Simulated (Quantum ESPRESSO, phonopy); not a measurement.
# Be2C (Fm-3m): phonons against volume, part 10 of 10

Wanted: mode Grüneisen parameters of Be2C and a free-energy fit over volumes.

Measurements to reproduce:
- heat capacity C_P per formula unit 43.3 J/mol/K near room temperature (given in “High-Throughput Prediction of Finite-Temperature Properties using the Quasi-Harmonic Approximation”, 2016, arXiv:1603.06924)

Quantum ESPRESSO 7.5; DFT LDA, scalar-relativistic, plane waves, GBRV ultrasoft pseudopotentials.

So far. Step 25 (Ground state at this cell, V/V0 1.05): The run ends at a pressure of -9.75 GPa. Step 26 (Born charges and dielectric tensor): The Born charges sum to zero within 0.029 e; the rest is removed before use. Acoustic frequencies in this log differ from zero by the error of the sum rule, which ph.x does not impose.

The database entry behind the starting cell differs from later determinations by our own check (0.1 to 0.3 % short, probably kX units), so it need not match the best structure at ambient conditions.

## (28) How the modes move with volume

This step: DFT LDA, scalar-relativistic, plane waves, GBRV ultrasoft pseudopotentials (phonopy 4.10.0).

Numbers from this step:

- share of modes with a negative Grüneisen parameter: 0

Mean Grüneisen, by row:

```
T (K)  heat-capacity-weighted mean  root mean square
   50                        1.055              1.09
  100                        1.188             1.231
  200                        1.247             1.282
  300                        1.249             1.282
  500                        1.245             1.277
  800                        1.243             1.274
```

Table of mean mode Grueneisen parameter by wavenumber:

```
wavenumber (cm⁻¹)  mean mode Grueneisen parameter
               16                               -
               49                               -
               82                           0.989
              115                            1.04
              148                            1.15
              181                           0.961
              214                            1.02
              247                            1.14
              280                            1.04
              312                            1.07
              345                            1.14
              378                            1.14
              411                            1.41
              444                             1.2
              477                            1.29
              510                            1.36
              542                            1.27
              575                            1.29
              608                            1.19
              641                            1.16
              674                            1.26
              707                            1.49
              740                            1.37
              773                            1.21
              806                            1.05
              838                            1.02
              871                           0.993
              904                           0.969
              937                           0.965
              970                           0.955
```

Volume series, by row:

```
 V/V0  V (Å³/atom)  pressure (GPa)  E - E0 (meV/atom)  gap (eV)  zero-point energy (meV/atom)  lowest on the path (cm⁻¹)  highest at Gamma without the LO-TO term (cm⁻¹)
 0.97        6.291            6.89              4.348      1.22                         123.5                        0.1                                           749.5
0.985        6.388             3.3               1.14     1.212                         121.2                        0.1                                           736.1
    1        6.486          -0.056                  0     1.204                           119                        0.1                                           723.1
1.015        6.583          -3.194              0.847     1.197                         116.8                        0.1                                           710.5
 1.03         6.68          -6.132              3.571     1.189                         114.7                        0.1                                           697.9
```

Optical frequency at Gamma without the LO-TO term against V/V0:

```
  V/V0  mode 4 (cm⁻¹)  mode 7 (cm⁻¹)
0.9700            712            749
0.9850            694            736
1.0000            676            723
1.0150            658            711
1.0300            641            698
```

Grüneisen at points, by row:

```
point  branch  frequency (cm⁻¹)  mode Grüneisen parameter
    Γ       4             675.6                      1.75
    Γ       6             723.1                      1.18
    Γ       9             965.9                      1.04
    X       1             427.3                      1.74
    X       3             439.1                      1.67
    X       4             660.8                      0.76
    X       6             732.4                      1.69
    X       8             828.4                      1.03
    X       9             972.3                      0.81
    U       1             430.6                      1.66
    U       2             467.5                      1.64
    U       3             514.6                      1.47
    U       4               610                       0.7
    U       5             721.4                      1.59
    U       6             738.1                      0.73
    U       7             738.8                      1.68
    U       8             786.2                       1.1
    U       9             909.4                      0.93
    K       1             430.6                      1.66
    K       2             467.5                      1.64
    K       3             514.6                      1.47
    K       4               610                       0.7
    K       5             721.4                      1.59
    K       6             738.1                      0.73
    K       7             738.8                      1.68
    K       8             786.2                       1.1
    K       9             909.4                      0.93
    L       1             443.3                      0.55
    L       3             633.7                      1.24
    L       5               637                      1.56
    L       6             689.9                      1.84
    L       8             824.1                      0.81
    L       9             826.7                      0.93
    W       1             397.5                      1.92
    W       2             478.8                      1.49
    W       3             592.6                      1.32
    W       5             657.9                      1.03
    W       6             753.6                      1.18
    W       8             842.5                      1.23
    W       9             860.2                      0.92
```

The printed pressures lie 0.21 GPa below −dE/dV of the same runs on average, in a series that spans 13 GPa: energy and stress disagree, as they do when the basis is incomplete, so the pressures are not converged.

## (29) Free-energy fit

Energy (each curve on its own zero) against volume; values in meV/atom:

```
volume (Å³/atom)  static  F at 0 K  F at 300 K  F at 1300 K
           6.291    4.35       8.8        9.29         17.4
           6.388    1.14      3.32        3.58         7.68
           6.486       0     -0.04       -0.03         0.01
           6.583    0.85     -1.37       -1.61        -5.65
           6.680    3.57     -0.81       -1.33        -9.57
```

Phonopy-qha, vinet fit of F(V) at each temperature; no electronic free energy. Qha vinet, by row:

```
T (K)  fitted volume (Å³/atom)  alpha_V (1e-6/K)  B_T (GPa)  C_P (J/mol-atom/K)  Grueneisen
   75                    6.602              0.59      210.2               0.351       1.469
  100                    6.602              1.58      210.2               0.976       1.369
  125                    6.602              3.21      210.1               2.015       1.331
  150                    6.603              5.36      209.9               3.394       1.316
  175                    6.604              7.85      209.6               4.989       1.309
  200                    6.606             10.46      209.2               6.667       1.306
  225                    6.607             13.06      208.7                8.33       1.304
  250                     6.61             15.54      208.2               9.915       1.303
  275                    6.613             17.85      207.6               11.38       1.303
```

The volume expansion coefficient, phonopy-qha, Vinet by temperature:

```
temperature (K)  volume expansion coefficient, phonopy-qha, Vinet (1e-6/K)
           75.0                                                       0.59
          100.0                                                       1.58
          125.0                                                       3.21
          150.0                                                       5.36
          175.0                                                       7.85
          200.0                                                       10.5
          225.0                                                       13.1
          250.0                                                       15.5
          275.0                                                       17.9
```

## (30) Outcome

| Item | Value |
| --- | --- |
| mean mode Grüneisen parameter at 300 K | 1.25 |

What this shows: From the first temperature shown only one computed volume lies above the fitted minimum, so the fit rests on its edge. The table stops at 275 K because beyond it the fitted volume comes within 1 % of the largest computed cell, where the fit loses its support. The heat-capacity-weighted Grüneisen parameter goes from 1.05 at 50 K to 1.24 at 800 K. Weighting γ by the density of states and each mode's heat capacity at 300 K, modes below 330 cm⁻¹ give about 5 % of the sum of γC that drives the expansion, those up to 670 cm⁻¹ 59 % and the rest 35 %. Among the labelled points γ is largest for branch 1 at W (398 cm⁻¹, 1.9) and smallest for branch 1 at L (443 cm⁻¹, 0.55). The printed pressures lie 0.21 GPa below −dE/dV of the same runs on average, in a series that spans 13 GPa: energy and stress disagree, as they do when the basis is incomplete, so the pressures are not converged. The supercell is 7.3 Å across at its narrowest and was not tested against a larger one: only its own wavevectors are exact, and acoustic branches between them, with the entropy at low temperature, can be off.

Measured cost of this study's runs, whether or not they are used above (LDA, Be2C, cutoff 45 Ry), on shared hosts:

| program | run | atoms | k-mesh | supercell | hardware | runs | wall time |
| --- | --- | --- | --- | --- | --- | --- | --- |
| Quantum ESPRESSO's pw.x | SCF | 3 | 8×8×8 | – | 8 MPI ranks of Arm Neoverse V2 | 1 | 1.2 s |
| Quantum ESPRESSO's pw.x | cell relaxation | 3 | 12×12×12 | – | 8 MPI ranks of Arm Neoverse V2 | 1 | 5 s |
| Quantum ESPRESSO's pw.x | SCF | 3 | 12×12×12 | – | 8 MPI ranks of Arm Neoverse V2 | 6 | 1.8 to 2.2 s each |
| Quantum ESPRESSO's ph.x | phonons by linear response | 3 | 12×12×12 | – | 8 MPI ranks of Arm Neoverse V2 | 6 | 22 to 26 s each |
| Quantum ESPRESSO's pw.x | SCF | 81 in the unit cell | 3×3×3 | 3×3×3 | 4 MPI ranks of Arm Neoverse V2 | 6 | 11 to 15 min each |

Each time is that of one step. Some steps read the files of earlier runs, which need not all be listed here.

[Logs are printed without paths, hosts, clocks, repeated set-up lines and the standing remarks that a program may print on its own settings, such as how far it seeks lower states.]

[Hosts, paths, dates, database ids (printed as entryN), source tags and the programs' standing remarks are cut or masked in the printed files.]

[A step with changed settings may run another functional than the one named; its input shows which.]

[Of the runs on displaced cells, only some may be shown.]
